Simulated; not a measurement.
**SnO2 (P4_2/mnm): H_O, q = +2**

How does the lattice of SnO2 (P4_2/mnm) respond to H_O at charge +2, and which states lie at the filling edge? The model is a cell of 72 host atoms with 1 O taken out and 1 H put in.

Main program and level: unnamed code; plane-wave PAW DFT, r2SCAN; relaxation and single points of a defect supercell at fixed charge in a uniform background.

## (1) The starting structure

The cell holds 72 atoms: 24 Sn, 47 O and 1 H. Cell: a = 9.516 Å, b = 9.516 Å, c = 9.602 Å, α = 90.0°, β = 90.0°, γ = 90.0°. It derives from SnO2 (space group P4_2/mnm). Nearest the centre at fractional (0.403, 0.597, 0.500): H28 at 0.00 Å, Sn25 at 2.06 Å, Sn62 at 2.07 Å, Sn68 at 2.07 Å, O45 at 2.61 Å, O65 at 2.92 Å, O71 at 2.92 Å, O30 at 2.92 Å. The cell carries charge +2.

The host's dielectric constants go in as inputs: (4.60, 4.60, 4.91) for the electrons alone, (13.48, 13.48, 10.42) with the ions, from a response run on this crystal (DFPT, PBEsol) at that run's own cell.

The cell's shortest repeat is 9.5 Å.

The total moment is held at 1 μB.

## (2) Relaxation, r2SCAN

Each atom starts 0.05 Å or so off its site in a random direction: a symmetric start keeps its symmetry, and would miss off-centre moves and Jahn–Teller distortions. Forces are taken at one point at (¼, ¼, ¼). The cell holds 2 electrons fewer than the neutral one, with a uniform background that keeps it neutral on the whole. The electron count is odd, so at least one spin is unpaired; this run locks the moment at 1 μB.

File qp2_M1.relax/input.yaml:

```yaml
crystal:
  lattice:
    - [9.51550307, 0.0, 0.0]
    - [0.0, 9.51550307, 0.0]
    - [0.0, 0.0, 9.60204439]
  atoms:
    - { symbol: Sn, position: [0.25, 0.25, 0.16666667] }
    - { symbol: Sn, position: [0.0, 0.0, 0.0] }
    - { symbol: O, position: [0.09702862, 0.40297138, 0.16666667] }
    - { symbol: O, position: [0.40297138, 0.09702862, 0.16666667] }
    - { symbol: O, position: [0.15297138, 0.15297138, 0.0] }
    - { symbol: O, position: [0.34702862, 0.34702862, 0.0] }
    - { symbol: Sn, position: [0.25, 0.25, 0.5] }
    - { symbol: Sn, position: [0.0, 0.0, 0.33333333] }
    - { symbol: O, position: [0.09702862, 0.40297138, 0.5] }
    - { symbol: O, position: [0.40297138, 0.09702862, 0.5] }
    - { symbol: O, position: [0.15297138, 0.15297138, 0.33333333] }
    - { symbol: O, position: [0.34702862, 0.34702862, 0.33333333] }
    - { symbol: Sn, position: [0.25, 0.25, 0.83333333] }
    - { symbol: Sn, position: [0.0, 0.0, 0.66666667] }
    - { symbol: O, position: [0.09702862, 0.40297138, 0.83333333] }
    - { symbol: O, position: [0.40297138, 0.09702862, 0.83333333] }
    - { symbol: O, position: [0.15297138, 0.15297138, 0.66666667] }
    - { symbol: O, position: [0.34702862, 0.34702862, 0.66666667] }
    - { symbol: Sn, position: [0.25, 0.75, 0.16666667] }
    - { symbol: Sn, position: [0.0, 0.5, 0.0] }
    - { symbol: O, position: [0.09702862, 0.90297138, 0.16666667] }
    - { symbol: O, position: [0.40297138, 0.59702862, 0.16666667] }
    - { symbol: O, position: [0.15297138, 0.65297138, 0.0] }
    - { symbol: O, position: [0.34702862, 0.84702862, 0.0] }
    - { symbol: Sn, position: [0.25, 0.75, 0.5] }
    - { symbol: Sn, position: [0.0, 0.5, 0.33333333] }
    - { symbol: O, position: [0.09702862, 0.90297138, 0.5] }
    - { symbol: H, position: [0.40297138, 0.59702862, 0.5] }
    - { symbol: O, position: [0.15297138, 0.65297138, 0.33333333] }
    - { symbol: O, position: [0.34702862, 0.84702862, 0.33333333] }
    - { symbol: Sn, position: [0.25, 0.75, 0.83333333] }
    - { symbol: Sn, position: [0.0, 0.5, 0.66666667] }
    - { symbol: O, position: [0.09702862, 0.90297138, 0.83333333] }
    - { symbol: O, position: [0.40297138, 0.59702862, 0.83333333] }
    - { symbol: O, position: [0.15297138, 0.65297138, 0.66666667] }
    - { symbol: O, position: [0.34702862, 0.84702862, 0.66666667] }
    - { symbol: Sn, position: [0.75, 0.25, 0.16666667] }
    - { symbol: Sn, position: [0.5, 0.0, 0.0] }
    - { symbol: O, position: [0.59702862, 0.40297138, 0.16666667] }
    - { symbol: O, position: [0.90297138, 0.09702862, 0.16666667] }
    - { symbol: O, position: [0.65297138, 0.15297138, 0.0] }
    - { symbol: O, position: [0.84702862, 0.34702862, 0.0] }
    - { symbol: Sn, position: [0.75, 0.25, 0.5] }
    - { symbol: Sn, position: [0.5, 0.0, 0.33333333] }
    - { symbol: O, position: [0.59702862, 0.40297138, 0.5] }
    - { symbol: O, position: [0.90297138, 0.09702862, 0.5] }
    - { symbol: O, position: [0.65297138, 0.15297138, 0.33333333] }
    - { symbol: O, position: [0.84702862, 0.34702862, 0.33333333] }
    - { symbol: Sn, position: [0.75, 0.25, 0.83333333] }
    - { symbol: Sn, position: [0.5, 0.0, 0.66666667] }
    - { symbol: O, position: [0.59702862, 0.40297138, 0.83333333] }
    - { symbol: O, position: [0.90297138, 0.09702862, 0.83333333] }
    - { symbol: O, position: [0.65297138, 0.15297138, 0.66666667] }
    - { symbol: O, position: [0.84702862, 0.34702862, 0.66666667] }
    - { symbol: Sn, position: [0.75, 0.75, 0.16666667] }
    - { symbol: Sn, position: [0.5, 0.5, 0.0] }
    - { symbol: O, position: [0.59702862, 0.90297138, 0.16666667] }
    - { symbol: O, position: [0.90297138, 0.59702862, 0.16666667] }
    - { symbol: O, position: [0.65297138, 0.65297138, 0.0] }
    - { symbol: O, position: [0.84702862, 0.84702862, 0.0] }
    - { symbol: Sn, position: [0.75, 0.75, 0.5] }
    - { symbol: Sn, position: [0.5, 0.5, 0.33333333] }
    - { symbol: O, position: [0.59702862, 0.90297138, 0.5] }
    - { symbol: O, position: [0.90297138, 0.59702862, 0.5] }
    - { symbol: O, position: [0.65297138, 0.65297138, 0.33333333] }
    - { symbol: O, position: [0.84702862, 0.84702862, 0.33333333] }
    - { symbol: Sn, position: [0.75, 0.75, 0.83333333] }
    - { symbol: Sn, position: [0.5, 0.5, 0.66666667] }
    - { symbol: O, position: [0.59702862, 0.90297138, 0.83333333] }
    - { symbol: O, position: [0.90297138, 0.59702862, 0.83333333] }
    - { symbol: O, position: [0.65297138, 0.65297138, 0.66666667] }
    - { symbol: O, position: [0.84702862, 0.84702862, 0.66666667] }
  host:
    repeats: [2, 2, 3]
    atoms:
      - { symbol: Sn, position: [0.5, 0.5, 0.5] }
      - { symbol: Sn, position: [0.0, 0.0, 0.0] }
      - { symbol: O, position: [0.19405723, 0.80594277, 0.5] }
      - { symbol: O, position: [0.80594277, 0.19405723, 0.5] }
      - { symbol: O, position: [0.30594277, 0.30594277, 0.0] }
      - { symbol: O, position: [0.69405723, 0.69405723, 0.0] }
total_charge: 2
basis:
  ecutwfc: 500
  xc_grid: 2
hamiltonian:
  xc: r2scan
  pseudopotentials: { kind: paw, paw: { folder: soft_1 } }
kpoints:
  mp_grid: { grid: [1, 1, 1], shift: [0.25, 0.25, 0.25] }
magnetization:
  spin_polarized: true
  initial_magnetization: 1
  spin_locking: { lock_magnetization: hard }
scf:
  occupations: { method: fixed }
  max_iter: 100
output:
  forces: true
  charged_corrections:
    epsilon: [4.6, 4.6, 4.91]
    static_epsilon: [13.48, 13.48, 10.42]
    defect_position: [0.402971, 0.597029, 0.5]
relax:
  f_tol: 0.02
  max_steps: 80
  random_displacement: { amplitude: 0.05, seed: 3234 }
checkpoint:
  write: "../qp2_M1.relax.run"
  compress: false
  write_wavefunctions: true
  write_every: 100000
```

Command:

```console
$ dft run input.yaml --threads 4 --pin off --max-ram 15073MiB --backend cpu --events-out ev --progress --plain --runs-dir out
```

Numbers of over 12 decimals in the logs are rounded to 6 here.

The program printed:

```text
[... repeated set-up lines and file paths are left out, and long positions are rounded to six places ...]
Warning: This run holds its total moment fixed (magnetization.spin_locking.lock_magnetization: hard) and mixes its density by anderson or broyden (scf.mixing.algorithm, typed or taken by auto). [...]
Engine: dft, aarch64-unknown-linux-gnu
Pseudopotentials: kind: paw
Pseudopotential: Sn, paw, valence charge 14, recommended cutoff 500 eV (meta_gga), soft_1/Sn.paw
Pseudopotential: O, paw, valence charge 6, recommended cutoff 500 eV (meta_gga), soft_1/O.paw
Pseudopotential: H, paw, valence charge 1, recommended cutoff 500 eV (meta_gga), soft_1/H.paw
Functional definition: r2SCAN
  parameter k0 = 0.174
  parameter k1 = 0.065
  parameter a1 = 4.9479
  exchange = r2scan_x(k0 = k0, k1 = k1, a1 = a1)
  correlation = r2scan_c
Crystal: 72 atoms, lattice volume = 869.415 Å³
Basis set: ecut = 500 eV, 22119 PW (Γ), exchange–correlation on 144×144×144 points (8 copies of the dense FFT grid, shifted against one another)
Bands: 381, of which v1, the nominal top of the filled ones, is band 309 counted from 1 (308 counted from 0)
Symmetry: 1 space group operations
k-points: 1
Non-local potential: Sn, projectors of the file, l = 0: 2, l = 1: 2, l = 2: 2, l = 3: 1
Non-local potential: O, projectors of the file, l = 0: 2, l = 1: 2, l = 2: 1
Non-local potential: H, projectors of the file, l = 0: 2, l = 1: 1
PAW form: soft (Blöchl's): semilocal exchange-correlation on the pseudo side does not see the compensation charge
PAW frozen core: Sn, regenerated for the run's functional (the file was generated under x = pbe(κ = 0.804, μ = 0.219515), c = pbe(β = 0.066725))
PAW frozen core: O, regenerated for the run's functional (the file was generated under x = pbe(κ = 0.804, μ = 0.219515), c = pbe(β = 0.066725))
PAW one-centre angular grid: Sn, 590 points (default); XC on 160 Gauss nodes
PAW one-centre angular grid: O, 302 points (default); XC on 160 Gauss nodes
PAW one-centre angular grid: H, 302 points (default); XC on 160 Gauss nodes
Initial density: superposition of atomic densities (chi_scale 0.1, normalization cell, long waves kept (reshape's long-wave potential 0.29 eV rms))
Starting moments: Σ|m| = 1 μB on 72 of 72 sites
Initial wavefunctions: pseudopotential atomic-orbital guess
Functional: x = r2scan, c = r2scan; τ floored in thin density (d = 2e-4 eV/Å³)
SCF iter   1: F=—  HF=-171699.741097 eV  |F-HF|=—  |Δ(HF+E_count)|=         —  Δρ=4.34e-2 (↑4.34e-2 ↓4.31e-2)  dr2=5.15e1  dr2_τ=1.47e0  dr2_m=1.13e-1  M=1.000 μB ∫|m|=1.063 μB  β_m=1.20  ethr=3.10e-3  ⟨swp⟩=4.0  Hψ=2414  notcnv=0  defer=138
preconditioner: auto → Resta (q_TF=auto, 2.577 Å⁻¹)  ε∞=3.2  [insulator: Δε(μ)=0.202 eV  Ē_g=21.040 eV  n_scr=250 (ndim 8)  ℏωp=31.3 eV  f_vac=0.000  ε∞_Penn≈3.2]
spin=Collinear: Resta preconditioning applied to the charge; magnetization (m = ρ↑ − ρ↓) channel mixes plain (no charge-response kernel on spin).
SCF iter   2: F=—  HF=-171694.343289 eV  |F-HF|=—  |Δ(HF+E_count)|=    5.40e0  Δρ=2.79e-2 (↑2.79e-2 ↓2.78e-2)  dr2=1.95e1  dr2_τ=1.32e-1  dr2_m=1.83e-2  M=1.000 μB ∫|m|=1.176 μB  β_m=1.20  ethr=3.10e-3  ⟨swp⟩=3.0  Hψ=1447  notcnv=0  defer=138  κ⁻¹=1.0e0(r=1)
SCF iter   3: F=—  HF=-171694.135810 eV  |F-HF|=—  |Δ(HF+E_count)|=   2.07e-1  Δρ=1.40e-2 (↑1.39e-2 ↓1.40e-2)  dr2=3.78e0  dr2_τ=4.56e-2  dr2_m=1.94e-3  M=1.000 μB ∫|m|=1.203 μB  β_m=1.20  ethr=3.10e-3  ⟨swp⟩=3.0  Hψ=1251  notcnv=0  defer=138  κ⁻¹=9.3e-2(r=2)
SCF iter   4: F=—  HF=-171694.323179 eV  |F-HF|=—  |Δ(HF+E_count)|=   1.87e-1  Δρ=7.75e-3 (↑6.52e-3 ↓7.75e-3)  dr2=8.59e-1  dr2_τ=2.26e-2  dr2_m=4.09e-2  M=1.000 μB ∫|m|=1.211 μB  β_m=1.20  ethr=6.12e-4  ⟨swp⟩=3.0  Hψ=1248  notcnv=0  defer=141  κ⁻¹=3.4e-2(r=3)
SCF iter   5: F=—  HF=-171694.352884 eV  |F-HF|=—  |Δ(HF+E_count)|=   2.97e-2  Δρ=4.12e-3 (↑4.12e-3 ↓4.05e-3)  dr2=2.62e-1  dr2_τ=7.26e-3  dr2_m=2.31e-3  M=1.000 μB ∫|m|=1.191 μB  β_m=1.20  ethr=1.39e-4  ⟨swp⟩=2.0  Hψ=910  notcnv=0  defer=141  κ⁻¹=1.3e-2(r=4)
SCF iter   6: F=—  HF=-171694.418003 eV  |F-HF|=—  |Δ(HF+E_count)|=   6.51e-2  Δρ=2.44e-3 (↑1.25e-3 ↓2.44e-3)  dr2=8.88e-2  dr2_τ=2.04e-3  dr2_m=8.15e-3  M=1.000 μB ∫|m|=1.194 μB  β_m=1.20  ethr=4.24e-5  ⟨swp⟩=2.0  Hψ=838  notcnv=0  defer=141  κ⁻¹=1.3e-3(r=5)
SCF iter   7: F=—  HF=-171694.424570 eV  |F-HF|=—  |Δ(HF+E_count)|=   6.57e-3  Δρ=7.88e-4 (↑7.88e-4 ↓7.88e-4)  dr2=1.17e-2  dr2_τ=2.61e-4  dr2_m=7.81e-5  M=1.000 μB ∫|m|=1.195 μB  β_m=1.20  ethr=1.44e-5  ⟨swp⟩=2.0  Hψ=887  notcnv=0  defer=141  κ⁻¹=2.0e-4(r=6)
SCF iter   8: F=—  HF=-171694.430942 eV  |F-HF|=—  |Δ(HF+E_count)|=   6.37e-3  Δρ=4.26e-4 (↑3.08e-4 ↓4.26e-4)  dr2=2.51e-3  dr2_τ=7.03e-5  dr2_m=2.03e-4  M=1.000 μB ∫|m|=1.196 μB  β_m=1.20  ethr=1.89e-6  ⟨swp⟩=2.0  Hψ=1191  notcnv=0  defer=141  κ⁻¹=6.9e-5(r=7)
SCF iter   9: F=—  HF=-171694.432746 eV  |F-HF|=—  |Δ(HF+E_count)|=   1.80e-3  Δρ=1.51e-4 (↑1.43e-4 ↓1.51e-4)  dr2=4.19e-4  dr2_τ=9.23e-6  dr2_m=4.21e-6  M=1.000 μB ∫|m|=1.192 μB  β_m=1.20  ethr=4.08e-7  ⟨swp⟩=2.0  Hψ=884  notcnv=0  defer=135  κ⁻¹=1.4e-5(r=8)
SCF iter  10: F=—  HF=-171694.432767 eV  |F-HF|=—  |Δ(HF+E_count)|=   2.03e-5  Δρ=7.47e-5 (↑7.40e-5 ↓7.47e-5)  dr2=1.22e-4  dr2_τ=2.19e-6  dr2_m=1.09e-6  M=1.000 μB ∫|m|=1.191 μB  β_m=1.20  ethr=6.79e-8  ⟨swp⟩=2.5  Hψ=1079  notcnv=0  defer=136  κ⁻¹=7.5e-6(r=8)
SCF iter  11: F=—  HF=-171694.432786 eV  |F-HF|=—  |Δ(HF+E_count)|=   1.97e-5  Δρ=2.84e-5 (↑2.51e-5 ↓2.84e-5)  dr2=1.79e-5  dr2_τ=3.14e-7  dr2_m=7.16e-7  M=1.000 μB ∫|m|=1.191 μB  β_m=1.20  ethr=1.98e-8  ⟨swp⟩=2.0  Hψ=1244  notcnv=0  defer=138  κ⁻¹=8.6e-6(r=8)
SCF iter  12: F=—  HF=-171694.432795 eV  |F-HF|=—  |Δ(HF+E_count)|=   8.37e-6  Δρ=1.27e-5 (↑1.15e-5 ↓1.27e-5)  dr2=2.46e-6  dr2_τ=7.73e-8  dr2_m=9.47e-8  M=1.000 μB ∫|m|=1.191 μB  β_m=1.20  ethr=1.62e-9  ⟨swp⟩=3.0  Hψ=2004  notcnv=0  κ⁻¹=6.9e-6(r=8)
SCF iter  13: F=-171694.432795 eV  HF=-171694.432795 eV  |F-HF|=6.08e-7  |Δ(HF+E_count)|=   5.04e-7  Δρ=7.93e-6 (↑7.93e-6 ↓7.87e-6)  dr2=9.25e-7  dr2_τ=3.36e-8  dr2_m=1.98e-9  M=1.000 μB ∫|m|=1.191 μB  ethr=3.99e-10  ⟨swp⟩=2.0  Hψ=1387  notcnv=0
SCF 1 converged in 13 iterations: F = -171694.432795 eV  dr2 = 9.25e-7
  greatest PAW one-centre occupation: 0.995 electrons in one spin orbital (limit 2), on the Sn atom at site 18 (counted from 0), in its partial waves of l = 2
relax step   1: F+E_penalty+E_count = -171694.43279475 eV  Δ(F+E_penalty+E_count) = +0.000e0 eV  max|allowed force component| = 2.231e0 eV/Å  Δτ_max = 0.0000 Å  (13 SCF iters, dr2 threshold 1.00e-5 eV, accepted)
[...]
SCF iter   2: F=—  HF=-171696.336191 eV  |F-HF|=—  |Δ(HF+E_count)|=   2.50e-4  Δρ=1.27e-4 (↑1.25e-4 ↓1.27e-4)  dr2=3.66e-4  dr2_τ=2.38e-6  dr2_m=1.55e-7  M=1.000 μB ∫|m|=1.195 μB  β_m=1.20  ethr=1.66e-7  ⟨swp⟩=2.0  Hψ=1423  notcnv=0  defer=141  κ⁻¹=1.0e0(r=1)
SCF iter   3: F=—  HF=-171696.336162 eV  |F-HF|=—  |Δ(HF+E_count)|=   2.93e-5  Δρ=6.49e-5 (↑6.49e-5 ↓6.49e-5)  dr2=9.95e-5  dr2_τ=9.13e-7  dr2_m=3.59e-8  M=1.000 μB ∫|m|=1.195 μB  β_m=1.20  ethr=5.93e-8  ⟨swp⟩=2.0  Hψ=1207  notcnv=0  defer=134  κ⁻¹=9.0e-2(r=2)
SCF iter   4: F=—  HF=-171696.337227 eV  |F-HF|=—  |Δ(HF+E_count)|=   1.07e-3  Δρ=2.19e-5 (↑2.18e-5 ↓2.19e-5)  dr2=1.44e-5  dr2_τ=1.46e-7  dr2_m=4.55e-8  M=1.000 μB ∫|m|=1.195 μB  β_m=1.20  ethr=1.61e-8  ⟨swp⟩=2.0  Hψ=1221  notcnv=0  defer=134  κ⁻¹=7.0e-3(r=3)
SCF iter   5: F=—  HF=-171696.337233 eV  |F-HF|=—  |Δ(HF+E_count)|=   6.05e-6  Δρ=1.31e-5 (↑1.30e-5 ↓1.31e-5)  dr2=5.29e-6  dr2_τ=3.32e-8  dr2_m=6.81e-9  M=1.000 μB ∫|m|=1.195 μB  β_m=1.20  ethr=2.33e-9  ⟨swp⟩=2.0  Hψ=1207  notcnv=0  defer=134  κ⁻¹=1.0e-3(r=4)
SCF iter   6: F=—  HF=-171696.337235 eV  |F-HF|=—  |Δ(HF+E_count)|=   1.45e-6  Δρ=4.63e-6 (↑4.50e-6 ↓4.63e-6)  dr2=6.12e-7  dr2_τ=6.83e-9  dr2_m=8.54e-9  M=1.000 μB ∫|m|=1.195 μB  β_m=1.20  ethr=8.57e-10  ⟨swp⟩=2.0  Hψ=1206  notcnv=0  defer=134  κ⁻¹=3.3e-4(r=5)
SCF iter   7: F=-171696.337235 eV  HF=-171696.337235 eV  |F-HF|=9.19e-8  |Δ(HF+E_count)|=   2.56e-8  Δρ=1.55e-6 (↑1.50e-6 ↓1.55e-6)  dr2=5.22e-8  dr2_τ=1.00e-9  dr2_m=3.05e-10  M=1.000 μB ∫|m|=1.195 μB  ethr=1.62e-11  ⟨swp⟩=3.0  Hψ=2626  notcnv=0
SCF 6 converged in 7 iterations: F = -171696.337235 eV  dr2 = 5.22e-8
relax step   6: F+E_penalty+E_count = -171696.33723495 eV  Δ(F+E_penalty+E_count) = -7.956e-4 eV  max|allowed force component| = 4.278e-3 eV/Å  Δτ_max = 0.0058 Å  (7 SCF iters, accepted)
NSCF: frozen V_eff on 1 k-points
the band table was solved once a step of the walk had ended and its energy, with any forces and stress, was formed, with the checks that follow a solve (3321 applications of the Hamiltonian). They found nothing against the state; [...]
iter 1 solved again at ethr=8.49e-12 eV; its pass at ethr=3.10e-3 eV (dr2=5.24e-8 eV) is discarded
SCF iter   1: F=—  HF=-171696.337235 eV  |F-HF|=—  |Δ(HF+E_count)|=         —  Δρ=1.55e-6 (↑1.50e-6 ↓1.55e-6)  dr2=5.23e-8  dr2_τ=1.00e-9  dr2_m=3.05e-10  M=1.000 μB ∫|m|=1.195 μB  β_m=1.20  ethr=8.49e-12  ⟨swp⟩=1.0  Hψ=2120  notcnv=0
SCF iter   2: F=-171696.337235 eV  HF=-171696.337235 eV  |F-HF|=5.40e-8  |Δ(HF+E_count)|=   4.96e-8  Δρ=1.14e-6 (↑1.14e-6 ↓1.14e-6)  dr2=3.06e-8  dr2_τ=4.89e-10  dr2_m=1.37e-11  M=1.000 μB ∫|m|=1.195 μB  ethr=8.47e-12  ⟨swp⟩=3.0  Hψ=1691  notcnv=0
SCF 7 converged in 2 iterations: F = -171696.337235 eV  dr2 = 3.06e-8
NSCF: frozen V_eff on 1 k-points
the band table was solved once a step of the walk had ended and its energy, with any forces and stress, was formed, with the checks that follow a solve (2438 applications of the Hamiltonian). They found nothing against the state; [...]
SCF converged after 2 iterations
Stability not checked: this state was not tested for a lower state beside it, because the mixer in use, unlike msr1, does not test its closes by its own steps (another_mixer; see scf.mixing.algorithm and scf.lower_state_search)
Magnetization: 1.0000 μB (309.0000 up, 308.0000 down)
Absolute magnetization: 1.1956 μB (∫|ρ↑−ρ↓|, with the PAW one-centre terms)
Spin contamination: 0.0007 ħ² per cell (⟨S²⟩ above its minimum at these occupations)
Per-site moments (μB) at R_I (Å): [(-0.000791175, 0.848187), (-0.0007784, 0.848930), (0.028886, 0.848187), [... 69 left out ...]
Free energy (F): -171696.337235 eV
Harris-Foulkes:  -171696.337235 eV  (|F-HF|=5.40e-8)
Internal energy: -171696.337235 eV  (E = F + TS)
E sigma→0 (E₀):  -171696.337235 eV
Fermi energy:    8.583232 (↑ 8.583232, ↓ 8.377759) eV
--- Per-component energies (eV) ---
  E_band       = -1998.752724
  E_kinetic    = 12062.343734
  E_local      = -38367.815427  (includes V_loc(G=0)·N_el)
  E_nonlocal   = 5917.287991
  E_hartree    = 17526.072242
  E_xc         = -6069.697168
  E_vxc        = -6788.274156  (∫ρ·V_xc dr)
  E_paw        = -113353.226800  (= ΣΔE_a)
  E_vpaw       = -10300.153174  (= ΣTr[D̂ρ^β])
  E_aug_tail   = 0.014475  (compensation charges beyond the density's cutoff)
  E_vtau       = 425.697903  (kinetic-family band-sum trace: ∫τ·v_τ [+ j·A + Jᵃ·Aᵃ] dr)
  E_ewald      = -49427.462758
  E_core_change = 16.146476  (= ΣΔE_core)
  E_smearing   = -0.000000  (= −TS)
  E_closure    = 0.000000  (closes the sum)
  E_deformation_potential = 35.160850  (in the stress; not in F)
  Σ components = -171696.337235   (vs F -171696.337235, Δ=0.00e0)
--- Forces (eV/Å), atoms counted from 1 ---
  atom   1  Sn    -0.00058630     0.00022417    -0.00070727
  atom   2  Sn    -0.00077127     0.00044374     0.00042214
  [... 22 atoms left out ...]
  atom  25  Sn    -0.00042311     0.00035528    -0.00026767
  [... 2 atoms left out ...]
  atom  28  H     -0.00385900     0.00366525    -0.00054223
  atom  29  O     -0.00080952    -0.00054282     0.00017059
  [... 5 atoms left out ...]
  atom  35  O     -0.00000243     0.00013317     0.00022525
  atom  36  O      0.00001759    -0.00070728     0.00022101
  [... 8 atoms left out ...]
  atom  45  O     -0.00061280     0.00047335    -0.00027401
  [... 16 atoms left out ...]
  atom  62  Sn    -0.00133519     0.00074173    -0.00169534
  [... 2 atoms left out ...]
  atom  65  O     -0.00182910    -0.00134150    -0.00022042
  [... 2 atoms left out ...]
  atom  68  Sn    -0.00071447     0.00230548     0.00304545
  [... 2 atoms left out ...]
  atom  71  O     -0.00176747    -0.00111006    -0.00022460
  [... 1 atom left out ...]
  max |Σ_I F_I| component: 5.27e-4 eV/Å
--- Charged-cell corrections in eV (Makov–Payne, q = +2.000 e, ε = [13.480, 13.480, 10.420]) ---
  F (periodic)     = -171696.337235  (uncorrected; the corrections below are reported, never added to it)
  E_corr1          = +0.687518  (monopole, q²α_M/2ε̄L, of the cell on which ε is isotropic)
  F Makov-Payne    = -171695.649717  (F + E_corr1; no measured alignment; for a localised charge, not one spread in a band: unchecked)
  no potential alignment in this run, which stands beside a crystal: run the host's input off dft write-host-input, and read the two finished runs by dft place-levels (neither reads a slab, a wire or a sheet, whose cell leaves a vacuum)
--- Band table (eV) ---
  k-point 0 ↑: bands = ["-12.8701", "-12.7863", "-12.7445", "-12.7103", [... 373 left out ...] "20.6641", "20.8105", "20.8352", "20.9044"]
  k-point 0 ↓: bands = ["-12.8640", "-12.7793", "-12.7401", "-12.7044", [... 373 left out ...] "20.6750", "20.8248", "20.8450", "20.9155"]
--- Relaxed structure (6 steps of the walk, 6 accepted, 0 SCFs on fresh bases) ---
  F+E_penalty+E_count = -171696.33723495 eV   max|allowed force component| = 4.278e-3 eV/Å
  atoms:
    - { symbol: Sn, position: [0.249665, 0.250471, 0.166050] }
    - { symbol: Sn, position: [0.001981, -0.002171, -0.000545] }
    [... 22 atoms left out ...]
    - { symbol: Sn, position: [0.243208, 0.756612, 0.499459] }
    [... 2 atoms left out ...]
    - { symbol: H, position: [0.404435, 0.595386, 0.499500] }
    - { symbol: O, position: [0.157099, 0.649744, 0.335377] }
    [... 5 atoms left out ...]
    - { symbol: O, position: [0.157448, 0.649543, 0.663469] }
    - { symbol: O, position: [0.350053, 0.842737, 0.663547] }
    [... 8 atoms left out ...]
    - { symbol: O, position: [0.594234, 0.405587, 0.499449] }
    [... 16 atoms left out ...]
    - { symbol: Sn, position: [0.504073, 0.495827, 0.328512] }
    [... 2 atoms left out ...]
    - { symbol: O, position: [0.649036, 0.653858, 0.334710] }
    [... 2 atoms left out ...]
    - { symbol: Sn, position: [0.503972, 0.495747, 0.670372] }
    [... 2 atoms left out ...]
    - { symbol: O, position: [0.649324, 0.653626, 0.664256] }
    [... 1 atom left out ...]
```

Wall time 5.8 min (4 threads of Arm Neoverse V2, shared host); peak memory 4.8 GiB; 23 min of CPU time.

(Continued in part 2 of 2.)

[Logs are printed without paths, hosts, clocks, repeated set-up lines and the standing remarks that a program may print on its own settings, such as how far it seeks lower states.]

[Hosts, paths, dates, database ids (printed as entryN), source tags and the programs' standing remarks are cut or masked in the printed files.]

[A defect's name tells the site on which it was built; relaxed atoms can leave that site.]

[For some hosts the program warned that the k-mesh of the response run may be too coarse for force constants and the static dielectric constant; such warnings are not shown here.]
